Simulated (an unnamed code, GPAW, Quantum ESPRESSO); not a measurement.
# Angle-resolved view of monolayer AlClO, part 8 of 8

Aim: the bands that angle-resolved photoemission would see on monolayer AlClO, and the vacuum level.

unnamed code, Quantum ESPRESSO 7.5 and GPAW 26.7.0; DFT, LDA, plane-wave PAW, default files, scalar-relativistic (the session's first sound run).

So far. Step 4 (Bands by layer): The largest force component on a free atom is 0.107 eV/Å. The relaxation held a dispersion term that this run leaves out, so the two needn't agree; the term doesn't enter the levels.

## 10. GPAW with atomic orbitals

This step: DFT, LDA, PAW datasets of GPAW, numerical atomic orbitals (LCAO), scalar-relativistic (GPAW 26.7.0).

An atomic-orbital basis pays off in large cells; this run shows what it costs in accuracy.

File run.py:

```python
import json
import numpy as np
from ase import Atoms
from ase.parallel import paropen
from gpaw import GPAW, PW, FermiDirac, Mixer, MixerDif, setup_paths

atoms = Atoms(['Cl', 'Al', 'O', 'O', 'Al', 'Cl'],
              cell=[[3.090831, 0.0, 0.0], [0.0, 3.571771, 0.0], [0.0, 0.0, 19.602]],
              scaled_positions=[[0.5, 0.5, 0.626312], [0.0, 0.5, 0.541696], [-0.0, 0.0, 0.519776], [0.5, 0.5, 0.480224], [0.5, -0.0, 0.458304], [0.0, -0.0, 0.373688]],
              pbc=(True, True, True))
params = dict(mode='lcao',
              xc='LDA',
              kpts={'size': (8, 8, 1), 'gamma': True},
              occupations=FermiDirac(0.02),
              nbands=-8,
              maxiter=200,
              txt='gs.txt',
              basis='dzp',
              h=0.2,
              mixer=Mixer(0.05, 8, 80))
atoms.calc = calc = GPAW(**params)
atoms.get_potential_energy()
ef = calc.get_fermi_level()
nk, ns = len(calc.get_ibz_k_points()), calc.get_number_of_spins()
out = dict(free=atoms.get_potential_energy(force_consistent=True), ef=ef, nel=calc.get_number_of_electrons(), cell=atoms.cell[:], frac=atoms.get_scaled_positions(wrap=False),
           eig=[[calc.get_eigenvalues(k, s) for k in range(nk)] for s in range(ns)], forces=atoms.get_forces(apply_constraint=False))
out['v'] = calc.get_electrostatic_potential().mean(axis=(0, 1))
out['site_potential'] = calc.get_atomic_electrostatic_potentials()
dos = calc.dos(shift_fermi_level=False)
e = ef + np.arange(-30, 12, 0.05)
out['e'], out['dos'] = e - ef, dos.raw_dos(e, width=0.12)
kpts = [[0.5, 0.0, 0.0], [0.458333, 0.0, 0.0], [0.416667, 0.0, 0.0], [0.375, 0.0, 0.0], ..., [0.5, 0.041667, 0.0]]  # list cut here
bands = calc.fixed_density(kpts=kpts, symmetry='off', txt='bands.txt')
out['band_e'] = [[bands.get_eigenvalues(k, s) for k in range(len(kpts))] for s in range(ns)]
bands.write('bands.gpw', mode='all')
with paropen('out.json', 'w') as f:
    json.dump(out, f, default=lambda a: a.tolist())
```

Command:

```bash
$ OMP_NUM_THREADS=1 mpirun -n 4 gpaw python run.py > run.log
```

Numbers of over 12 decimals in the logs are rounded to 6 here.

Log:

```text
__  _  _
 | _ |_)|_||  |
 |__||  | ||/\| - 26.7.0

units:  Angstrom and eV
cores:  4
OpenMP: True

Versions:

Paths:

Git-hashes:

OMP_NUM_THREADS: 1

Environment variables:
  GPAW_CPUPY:          False
  GPAW_DEBUG:          False
  GPAW_MPI_BACKEND:    cgpaw
  GPAW_MPI_OPTIONS:    None
  GPAW_NO_C_EXTENSION: False
  GPAW_NO_GPU_MPI:     False
  GPAW_TRACE:          False
  GPAW_USE_GPUS:       False

Input parameters:
  mode=LCAO(),
  basis={'default': 'dzp'},
  h=0.2,
  kpts=MonkhorstPack(size=(8, 8, 1), gamma=True),
  maxiter=200,
  mixer=Pulay(name='pulay', nmaxold=8, beta=0.05, weight=80, sigma=0.015, g_ss=None),
  nbands=-8,
  occupations=Occupations(name='fermi-dirac', width=0.02, fixmagmom=False),
  xc=XC(name='LDA')
   .-------.
  /|       |
 * |       |
 | |       |
 | |       |
 | |       |
 | |       |
 | |       |
 | |       |
 | |       |
 | |  Cl   |
 | |       |
 |Al       |
 | |  O    |
 O |       |
 | | Al    |
 | |       |
 Cl|       |
 | |       |
[...]
| .-------.
 |/       /
 *-------*

Atoms  # Å, Bohr magnetons
|   | symbol |        x |        y |         z |    initial magnetic moments |
|---|--------|----------|----------|-----------|-----------------------------|
| 0 |     Cl | 1.545416 | 1.785886 | 12.276968 | ( 0.0000,  0.0000,  0.0000) |
| 1 |     Al | 0.000000 | 1.785886 | 10.618325 | ( 0.0000,  0.0000,  0.0000) |
| 2 |      O | 0.000000 | 0.000000 | 10.188649 | ( 0.0000,  0.0000,  0.0000) |
| 3 |      O | 1.545416 | 1.785886 |  9.413351 | ( 0.0000,  0.0000,  0.0000) |
| 4 |     Al | 1.545416 | 0.000000 |  8.983675 | ( 0.0000,  0.0000,  0.0000) |
| 5 |     Cl | 0.000000 | 0.000000 |  7.325032 | ( 0.0000,  0.0000,  0.0000) |

Unit cell  # Å
| periodic |        x |        y |         z |   lengths |    angles |
|----------|----------|----------|-----------|-----------|-----------|
|      yes | 3.090831 | 0.000000 |  0.000000 |  3.090831 | 90.000000 |
|      yes | 0.000000 | 3.571771 |  0.000000 |  3.571771 | 90.000000 |
|      yes | 0.000000 | 0.000000 | 19.602000 | 19.602000 | 90.000000 |

Number of symmetries: 4
Symmetry operations  # r_c * U_cc + t_c -> r_c
|   | kind |            matrix            |
|---|------|------------------------------|
| 0 |  E   |  1, 0, 0,  0, 1, 0,  0, 0, 1 |
| 1 |  σ   |  1, 0, 0,  0,-1, 0,  0, 0, 1 |
| 2 |  σ   | -1, 0, 0,  0, 1, 0,  0, 0, 1 |
| 3 |  C2  | -1, 0, 0,  0,-1, 0,  0, 0, 1 |

BZ-sampling:
  Number of BZ points: 64
  Number of IBZ points: 25

  Monkhorst-Pack size: [8, 8, 1]
  Monkhorst-Pack shift: [0.0625, 0.0625, 0.0]

K-points  # in reciprocal-cell coordinates
|     |                                coordinates |     weight |
|-----|--------------------------------------------|------------|
|   0 | (  0.00000000,   0.00000000,   0.00000000) | 0.01562500 |
|   1 | (  0.00000000,   0.12500000,   0.00000000) | 0.03125000 |
|   2 | (  0.00000000,   0.25000000,   0.00000000) | 0.03125000 |
|   3 | (  0.00000000,   0.37500000,   0.00000000) | 0.03125000 |
|   4 | (  0.00000000,   0.50000000,   0.00000000) | 0.01562500 |
|   5 | (  0.12500000,   0.00000000,   0.00000000) | 0.03125000 |
|   6 | (  0.12500000,   0.12500000,   0.00000000) | 0.06250000 |
|   7 | (  0.12500000,   0.25000000,   0.00000000) | 0.06250000 |
|   8 | (  0.12500000,   0.37500000,   0.00000000) | 0.06250000 |
|   9 | (  0.12500000,   0.50000000,   0.00000000) | 0.03125000 |
| ... |                                            |            |
[...]
basis functions: 78
Spin-components: 1 (collinear spins)
Bands:           24
Projectors:      30
Spin-degeneracy: 2
Datatype:        <class 'complex'>

  Storage: CPU
  Wave functions: 748_800 bytes (187_200 per core)

Parallelization:
  kpt:    4
  domain: 1
  band:   1

Density:
  Valence electrons: 32.0
  Components: 1
  Grid points: [ 16  16 100]
  Charge: 0.0  # |e|

Potential:
  Grid points: [ 16  16 100]

species:
  Cl:
    name:    Chlorine
    Z:       17.0
    valence: 7
    core:    10
    charge:  0.0  # [|e|]
    file:    Cl.LDA.gz
    compensation charges:
      type: gauss
      rc: 0.25  # [Å]
      lmax: 2
    cutoffs:
      filter: 1.40  # [Å]
      core: 1.49  # [Å]
    projectors
    | kind |    occ | energy [eV] | rcut [Å] |
    |------|--------|-------------|----------|
    |   3s |  2.000 |     -20.688 |    0.794 |
    |   3p |  5.000 |      -8.701 |    0.794 |
    |    s |        |       6.523 |    0.794 |
    |    p |        |      18.511 |    0.794 |
    |    d |        |       0.000 |    0.794 |

    LCAO basis set for Cl:
      Name: dzp
      File: Cl.dzp.basis.gz
      Number of radial functions: 5
      Number of spherical harmonics: 13
        l=0, rc=5.1719 Bohr: 3s-sz confined orbital
        l=1, rc=6.2656 Bohr: 3p-sz confined orbital
        l=0, rc=2.8281 Bohr: 3s-dz split-valence wave
        l=1, rc=3.5156 Bohr: 3p-dz split-valence wave
        l=2, rc=6.2656 Bohr: d-type Gaussian polarization
      Number of RI-basis functions 0

  Al:
    name:    Aluminium
    Z:       13.0
    valence: 3
    core:    10
    charge:  0.0  # [|e|]
    file:    Al.LDA.gz
    compensation charges:
      type: gauss
      rc: 0.34  # [Å]
      lmax: 2
    cutoffs:
      filter: 1.91  # [Å]
[...]
|    s |        |       6.523 |    0.794 |
    |    p |        |      18.511 |    0.794 |
    |    d |        |       0.000 |    0.794 |

    LCAO basis set for Cl:
      Name: dzp
      File: Cl.dzp.basis.gz
      Number of radial functions: 5
      Number of spherical harmonics: 13
        l=0, rc=5.1719 Bohr: 3s-sz confined orbital
        l=1, rc=6.2656 Bohr: 3p-sz confined orbital
        l=0, rc=2.8281 Bohr: 3s-dz split-valence wave
        l=1, rc=3.5156 Bohr: 3p-dz split-valence wave
        l=2, rc=6.2656 Bohr: d-type Gaussian polarization
      Number of RI-basis functions 0

  Al:
    name:    Aluminium
    Z:       13.0
    valence: 3
    core:    10
    charge:  0.0  # [|e|]
    file:    Al.LDA.gz
    compensation charges:
      type: gauss
      rc: 0.34  # [Å]
      lmax: 2
    cutoffs:
      filter: 1.91  # [Å]
      core: 2.36  # [Å]
    projectors
    | kind |    occ | energy [eV] | rcut [Å] |
    |------|--------|-------------|----------|
    |   3s |  2.000 |      -7.830 |    1.085 |
    |   3p |  1.000 |      -2.783 |    1.085 |
    |    s |        |      19.382 |    1.085 |
    |    p |        |      24.428 |    1.085 |
    |    d |        |       0.000 |    1.085 |

    LCAO basis set for Al:
      Name: dzp
      File: Al.dzp.basis.gz
      Number of radial functions: 5
      Number of spherical harmonics: 13
        l=0, rc=7.8750 Bohr: 3s-sz confined orbital
        l=1, rc=10.4219 Bohr: 3p-sz confined orbital
        l=0, rc=4.6094 Bohr: 3s-dz split-valence wave
        l=1, rc=6.2812 Bohr: 3p-dz split-valence wave
        l=2, rc=10.4219 Bohr: d-type Gaussian polarization
      Number of RI-basis functions 0

  O:
    name:    Oxygen
    Z:       8.0
    valence: 6
    core:    2
    charge:  0.0  # [|e|]
    file:    O.LDA.gz
    compensation charges:
      type: gauss
      rc: 0.21  # [Å]
      lmax: 2
    cutoffs:
      filter: 1.17  # [Å]
      core: 0.83  # [Å]
    projectors
    | kind |    occ | energy [eV] | rcut [Å] |
    |------|--------|-------------|----------|
    |   2s |  2.000 |     -23.752 |    0.688 |
    |   2p |  4.000 |      -9.195 |    0.598 |
    |    s |        |       3.459 |    0.688 |
    |    p |        |      18.016 |    0.598 |
    |    d |        |       0.000 |    0.619 |

    LCAO basis set for O:
      Name: dzp
      File: O.dzp.basis.gz
      Number of radial functions: 5
      Number of spherical harmonics: 13
        l=0, rc=4.3438 Bohr: 2s-sz confined orbital
        l=1, rc=5.3906 Bohr: 2p-sz confined orbital
        l=0, rc=2.2969 Bohr: 2s-dz split-valence wave
        l=1, rc=2.8906 Bohr: 2p-dz split-valence wave
        l=2, rc=5.3906 Bohr: d-type Gaussian polarization
      Number of RI-basis functions 0

Reference energy: -42250.918018  # eV

eigensolver:
  <gpaw.new.lcao.eigensolver.LCAOEigensolver object at 0x148b0a6b0ec0>
density mixing:
  Pulay-Mixer
  Linear mixing parameters: 0.05
  Old densities: 8
  Fourier metric: weight=80, sigma=0.015

occupation numbers:
  Fermi-Dirac:
    width: 0.0200  # eV

FastPoissonSolver using
    Stencil: 6*3+1=19 point O(h^6) finite-difference Laplacian
    FFT axes: [np.int64(0), np.int64(1), np.int64(2)]
    FST axes: []

xc functional:
  name: None
interpolation: tri-quintic # 5. degree polynomial

convergence criteria:
- Maximum [total energy] change in last 3 cyles: 0.0005 eV / valence electron
- Maximum integral of absolute [dens]ity change: 0.0001 electrons / valence electron
- Maximum integral of absolute [eigenst]ate change: 4e-08 eV^2 / valence electron
maximum number of iterations: 200

SCF iterations
|iter     |      energy | eigst |  dens |
|---------|-------------|-------|-------|
|iter:   1|  -38.466379 |      c|       |
|iter:   2|  -38.027313 |      c| -0.98 |
|iter:   3|  -36.856412 |      c| -1.03 |
|iter:   4|  -36.842886 |      c| -1.38 |
|iter:   5|  -36.844870c|      c| -1.49 |
|iter:   6|  -36.807798 |      c| -1.85 |
|iter:   7|  -36.807353 |      c| -2.68 |
|iter:   8|  -36.806906c|      c| -2.75 |
|iter:   9|  -36.806879c|      c| -3.17 |
|iter:  10|  -36.806842c|      c| -3.42 |
|iter:  11|  -36.806842c|      c| -4.27c|

Converged in 11 steps
Energy contributions relative to reference atoms: (reference = -42250.918018)

Energy contributions:
  Kinetic:          40.301403
  Coulomb:         -33.221459
  Zero:              0.957690
  External:          0.000000
  Xc:              -44.844476
  Entropy:          -0.000000
  Spinorbit:         0.000000
  ----------------------------
  Free energy:     -36.806842
  Extrapolated:    -36.806842

dipole moment: (-25.501060, -29.469081, 0.000000)  # |e|*Ang

Fermi level: -0.586
Eigenvalues  # (at kpt = [0.000, 0.000, 0.000])
| band index |      eig [eV] | occ [0-2] |
|------------|---------------|-----------|
|          0 |       -22.841 |     2.000 |
|        ... |               |           |
|          8 |        -5.943 |     2.000 |
|          9 |        -5.720 |     2.000 |
|         10 |        -4.440 |     2.000 |
|         11 |        -4.347 |     2.000 |
|         12 |        -3.839 |     2.000 |
|         13 |        -3.798 |     2.000 |
|         14 |        -3.681 |     2.000 |
|         15 |        -3.635 |     2.000 |
|         16 |         2.900 |     0.000 |
|         17 |         3.765 |     0.000 |
|         18 |         4.418 |     0.000 |
|         19 |         5.740 |     0.000 |
|         20 |         6.942 |     0.000 |
|         21 |         7.309 |     0.000 |
|         22 |         7.542 |     0.000 |
|         23 |         7.612 |     0.000 |

Gap: 6.241 eV
Transition (v -> c):
  (s=0, k=20, n=15, [0.50, 0.00, 0.00]) -> (s=0, k=0, n=16, [0.00, 0.00, 0.00])
Direct/indirect transitions are different
Direct gap: 6.536 eV
Transition at: (s=0, k=0, n=15, [0.00, 0.00, 0.00])

Forces  # eV/Ang
|       x |       y |        z |
|---------|---------|----------|
| 0.00000 | 0.00000 |  0.28863 |  # Cl   0
| 0.00000 | 0.00000 |  0.56724 |  # Al   1
| 0.00000 | 0.00000 |  0.07452 |  # O    2
| 0.00000 | 0.00000 | -0.07452 |  # O    3
| 0.00000 | 0.00000 | -0.56724 |  # Al   4
| 0.00000 | 0.00000 | -0.28863 |  # Cl   5

```

Numbers from this step:

```yaml
free_energy: -36.81 eV
fermi_energy: -0.5864 eV
gap_on_the_k_mesh: 6.241 eV
ionisation_potential_upper_face: 7.600 eV
upper_vacuum_level_less_the_lowest_empty_level_kohn_sham_affinity: 1.359 eV
ionisation_potential_lower_face: 7.600 eV
```

A(k,E), total over k along the path and E. Zero: valence-band maximum.

Values in eV⁻¹, 12 rows by 16 columns, each cell a mean:
```
0.2 1.0 1.1 1.2 0.9 1.4 2.2 2.0 1.3 0.2 1.9 2.9 2.2 0.8 0.1 0.1
1.5 0.7 0.6 1.1 1.3 1.1 0.2 0.1 0.0 0.0 0.1 0.5 1.2 1.6 1.7 1.6
0.0 0.0 0.0 0.2 0.3 0.1 0.0 0.0 0.0 0.0 0.0 0.0 0.0 0.0 0.0 0.0
0.0 0.0 0.0 0.0 0.0 0.0 0.0 0.0 0.0 0.0 0.0 0.0 0.0 0.0 0.0 0.0
0.0 0.0 0.0 0.0 0.0 0.0 0.0 0.0 0.0 0.0 0.0 0.0 0.0 0.0 0.0 0.0
0.0 0.0 0.0 0.0 0.0 0.0 0.0 0.0 0.0 0.0 0.0 0.0 0.0 0.0 0.0 0.0
0.1 0.1 0.0 0.1 0.1 0.1 0.1 0.1 0.0 0.0 0.0 0.0 0.0 0.0 0.0 0.1
1.7 1.7 1.5 1.8 2.3 1.9 1.6 1.6 0.9 0.1 0.1 0.1 0.1 0.2 1.3 1.7
1.7 1.6 2.6 3.3 2.9 3.0 2.1 1.9 2.5 2.9 3.2 3.3 3.3 3.2 2.1 1.7
1.6 1.7 1.9 1.7 1.7 1.9 3.0 2.4 2.8 3.9 2.1 1.7 1.7 1.8 1.7 1.6
0.4 1.7 1.5 1.1 1.0 0.5 1.0 2.5 1.9 0.3 1.6 1.4 1.6 1.7 1.6 0.3
2.9 1.9 1.1 0.9 0.9 2.0 1.5 0.2 0.5 1.6 1.6 2.1 1.8 1.6 0.6 2.4
```
Columns: k along the path (Å⁻¹) from 0 to 3.79 (not evenly spaced); rows upwards: E (eV) from -4.95 to 8.45.

Peaks of A(k,E) at the labelled points: for each region the eleven nearest the zero at most, each over 6 % of that point's highest, and the highest may be left out; weight and spread sum the levels within three half widths or 0.3 eV, so near peaks share levels. Peaks of the spectral function, the first 40 of 82 rows:

| point | weight on | E (eV) | A (1/eV) | weight near the peak | rms spread of levels (eV) |
| --- | --- | --- | --- | --- | --- |
| X | total | -4.81 | 8.31 | 2 | 0 |
| X | total | -4.49 | 8.343 | 2 | 0 |
| X | total | -2.45 | 7.976 | 2 | 0 |
| X | total | -1.19 | 7.991 | 2 | 0 |
| X | total | -0.01 | 7.96 | 2 | 0 |
| X | total | 6.99 | 7.899 | 2 | 0 |
| X | top | -4.81 | 2.356 | 0.599 | 0 |
| X | top | -2.45 | 1.742 | 0.436 | 0 |
| X | top | -1.19 | 2.586 | 0.647 | 0 |
| X | top | -0.01 | 3.851 | 0.97 | 0 |
| X | top | 6.99 | 2.22 | 0.562 | 0 |
| X | middle | -4.81 | 3.114 | 0.686 | 0 |
| X | middle | -4.49 | 7.542 | 1.874 | 0 |
| X | middle | -2.45 | 4.005 | 1.006 | 0 |
| X | middle | -1.19 | 2.234 | 0.559 | 0 |
| X | middle | 6.99 | 2.145 | 0.543 | 0 |
| Γ | total | -4.39 | 3.974 | 1 | 0 |
| Γ | total | -3.09 | 4.167 | 1 | 0 |
| Γ | total | -2.61 | 4.57 | 2 | 0.112 |
| Γ | total | -2.39 | 4.541 | 2 | 0.112 |
| Γ | total | -1.05 | 6.227 | 2 | 0.047 |
| Γ | total | -0.47 | 9.38 | 4 | 0.083 |
| Γ | total | -0.33 | 9.207 | 4 | 0.083 |
| Γ | total | 6.23 | 3.999 | 1 | 0 |
| Γ | total | 7.11 | 4.033 | 1 | 0 |
| Γ | total | 7.75 | 4.043 | 1 | 0 |
| Γ | top | -3.09 | 1.007 | 0.245 | 0 |
| Γ | top | -2.61 | 0.986 | 0.295 | 0.092 |
| Γ | top | -2.39 | 0.393 | 0.295 | 0.092 |
| Γ | top | -1.01 | 1.582 | 0.409 | 0.037 |
| Γ | top | -0.47 | 4.233 | 1.817 | 0.084 |
| Γ | top | -0.33 | 4.101 | 1.817 | 0.084 |
| Γ | top | 6.23 | 1.006 | 0.252 | 0 |
| Γ | top | 7.11 | 0.607 | 0.146 | 0 |
| Γ | top | 7.75 | 1.514 | 0.378 | 0 |
| Γ | middle | -4.39 | 3.71 | 0.939 | 0 |
| Γ | middle | -3.09 | 1.68 | 0.396 | 0 |
| Γ | middle | -2.61 | 2.076 | 1.221 | 0.106 |
| Γ | middle | -2.39 | 3.419 | 1.221 | 0.106 |
| Γ | middle | -1.09 | 3.721 | 1.092 | 0.041 |

The planar mean, electrostatic potential oscillates, so the rows of the table below give means over windows of 1 Å about each position, cut where the curve ends. Its maxima inside the range that stand out by 2 % of the span (Å: eV): 8.1: 1.32, 9.8: -6.92, 11.5: 1.32. Its minima: 7.4: -11.1, 9.3: -12.7, 10.3: -12.7, 12.3: -11.1.

From the valence-band maximum. Planar mean, electrostatic potential against z; means over each step:

| z (Å) | planar mean, electrostatic potential (eV) |
| --- | --- |
| 0 | 7.60 |
| 1 | 7.60 |
| 2 | 7.60 |
| 3 | 7.60 |
| 4 | 7.60 |
| 5 | 7.60 |
| 6 | 7.05 |
| 7 | -3.56 |
| 8 | -1.29 |
| 9 | -8.65 |
| 10 | -9.99 |
| 11 | -3.79 |
| 12 | -5.23 |
| 13 | 2.86 |
| 14 | 7.50 |
| 15 | 7.60 |
| 16 | 7.60 |
| 17 | 7.60 |
| 18 | 7.60 |
| 19 | 7.60 |

The DOS has structure finer than the step of the table below, so its rows give means over 0.5 eV, whole bins alone (the curve runs from -20.8 to 7.95 eV). Peaks (eV: height): -13.75: 4.58, -13.25: 4.35, -4.55: 4.00, -4.05: 3.86, -3.45: 4.97, -1.95: 6.10, -0.95: 9.40.

The DOS by E, zero at the valence-band maximum; means over each step:

| E (eV) | DOS (states/eV/cell) |
| --- | --- |
| -20.0 | 2.0e-4 |
| -19.5 | 0.460 |
| -19.0 | 0.924 |
| -18.5 | 1.20 |
| -18.0 | 1.59 |
| -17.5 | 2.07 |
| -17.0 | 1.22 |
| -16.5 | 0.541 |
| -16.0 | 2.0e-4 |
| -15.5 | 0 |
| -15.0 | 0 |
| -14.5 | 0.0198 |
| -14.0 | 2.57 |
| -13.5 | 3.57 |
| -13.0 | 1.84 |
| -12.5 | 3.0e-4 |
| -12.0 | 0 |
| -11.5 | 0 |
| -11.0 | 0 |
| -10.5 | 0 |
| -10.0 | 0 |
| -9.5 | 0 |
| -9.0 | 0 |
| -8.5 | 0 |
| -8.0 | 0.00440 |
| -7.5 | 0.704 |
| -7.0 | 1.19 |
| -6.5 | 2.10 |
| -6.0 | 1.40 |
| -5.5 | 1.87 |
| -5.0 | 2.37 |
| -4.5 | 2.87 |
| -4.0 | 2.83 |
| -3.5 | 3.28 |
| -3.0 | 1.96 |
| -2.5 | 4.27 |
| -2.0 | 5.42 |
| -1.5 | 4.74 |
| -1.0 | 7.30 |
| -0.5 | 4.58 |
| 0.0 | 1.13 |
| 0.5 | 4.0e-4 |
| 1.0 | 0 |
| 1.5 | 0 |
| 2.0 | 0 |
| 2.5 | 0 |
| 3.0 | 0 |
| 3.5 | 0 |
| 4.0 | 0 |
| 4.5 | 0 |
| 5.0 | 0 |
| 5.5 | 0 |
| 6.0 | 0.0346 |
| 6.5 | 0.199 |
| 7.0 | 1.61 |
| 7.5 | 2.64 |

Levels are drawn here with a half width of 0.08 eV, so heights of A(k,E) don't compare between steps with other widths.

## 11. The programs side by side

Same cell, functional and SCF mesh; potentials, basis and cutoffs are each program's own. Levels count from each run's own zero. The LCAO run uses a double-zeta polarised basis, which isn't converged: its levels can miss those of plane waves by tenths of an eV or more, filled ones included.

| quantity | unnamed code | QE | GPAW | GPAW LCAO |
| --- | --- | --- | --- | --- |
| ionisation potential, upper face (eV) | 7.94 | 7.95 | 7.95 | 7.60 |
| level at X (eV) | -4.25 | -4.26 | -4.26 | -4.48 |
| level at X (eV) | -2.31 | -2.32 | -2.31 | -2.44 |
| level at X (eV) | -1.12 | -1.11 | -1.12 | -1.19 |
| level at X (eV) | 0.00 | 0.00 | 0.00 | 0.00 |
| level at Γ (eV) | -0.50 | -0.50 | -0.50 | -0.50 |
| level at Γ (eV) | -0.44 | -0.44 | -0.44 | -0.46 |
| level at Γ (eV) | -0.24 | -0.25 | -0.24 | -0.29 |
| level at Γ (eV) | -0.22 | -0.21 | -0.22 | -0.29 |
| level at Y (eV) | -2.73 | -2.73 | -2.75 | -2.89 |
| level at Y (eV) | -2.13 | -2.12 | -2.13 | -2.19 |
| level at Y (eV) | -1.00 | -1.00 | -1.00 | -1.02 |
| level at Y (eV) | -0.20 | -0.19 | -0.20 | -0.27 |

## 12. Outcome

| Item | Value |
| --- | --- |
| ionisation potential | 7.94 eV |
| electron affinity (Kohn–Sham) | 1.86 eV |

**Reading.** The valence top of monolayer AlClO lies 7.94 eV below the vacuum and the lowest empty level 1.86 eV. The gap on the path is indirect, from a point between X and Γ to Γ. The scalar-relativistic gap is 2.79 eV wider than in the crystal as given, the usual direction, since the bands that disperse along the stacking narrow in few sheets; relaxation of the sheet may add to it. At 21.2 eV the valence spectrum has its highest listed peaks within 10.8 eV at 0.9 eV (Cl 3p), 1.9 eV (Cl 3p) and 3.4 eV (Cl 3p). At 1486.7 eV the valence spectrum has its highest listed peaks within 13 eV at 0.9 eV (Cl 3p), 1.9 eV (Cl 3p), 3.4 eV (Cl 3p) and 4.4 eV (mixed, Cl 3p leading), and the deeper Cl 3s line at 13.5 eV is higher still. The shell named is the one with most of the intensity, cross sections included, not always the one with most states there. In the main run, from 1486.7 eV towards hard X-rays the Cl 3s share grows by 29 points, as its cross section falls more slowly with photon energy than those of the shells it gains on. The plane-wave programs agree on the ionisation potential, upper face to 0.01 eV. Over the 12 levels in this table, those of QE differ from the unnamed code's by 0.007 eV on average and 0.018 eV at most, matching each to the nearest level within 0.3 eV. Over the 12 levels in this table, those of GPAW differ from the unnamed code's by 0.004 eV on average and 0.018 eV at most, matching each to the nearest level within 0.3 eV. Over the 12 levels in this table, those of GPAW LCAO differ from the unnamed code's by 0.074 eV on average and 0.231 eV at most, matching each to the nearest level within 0.3 eV. The affinity uses the Kohn–Sham gap, which is too small, so the true affinity is lower and the true ionisation potential usually higher.

[Logs are printed without paths, hosts, clocks, repeated set-up lines and the standing remarks that a program may print on its own settings, such as how far it seeks lower states.]

[Hosts, paths, dates, database ids (printed as entryN), source tags and the programs' standing remarks are cut or masked in the printed files.]

[Maps of the electrostatic potential energy from the unnamed code leave out the sawtooth potential of an applied field or a dipole correction, so their vacuum need not be flat; work functions include it.]
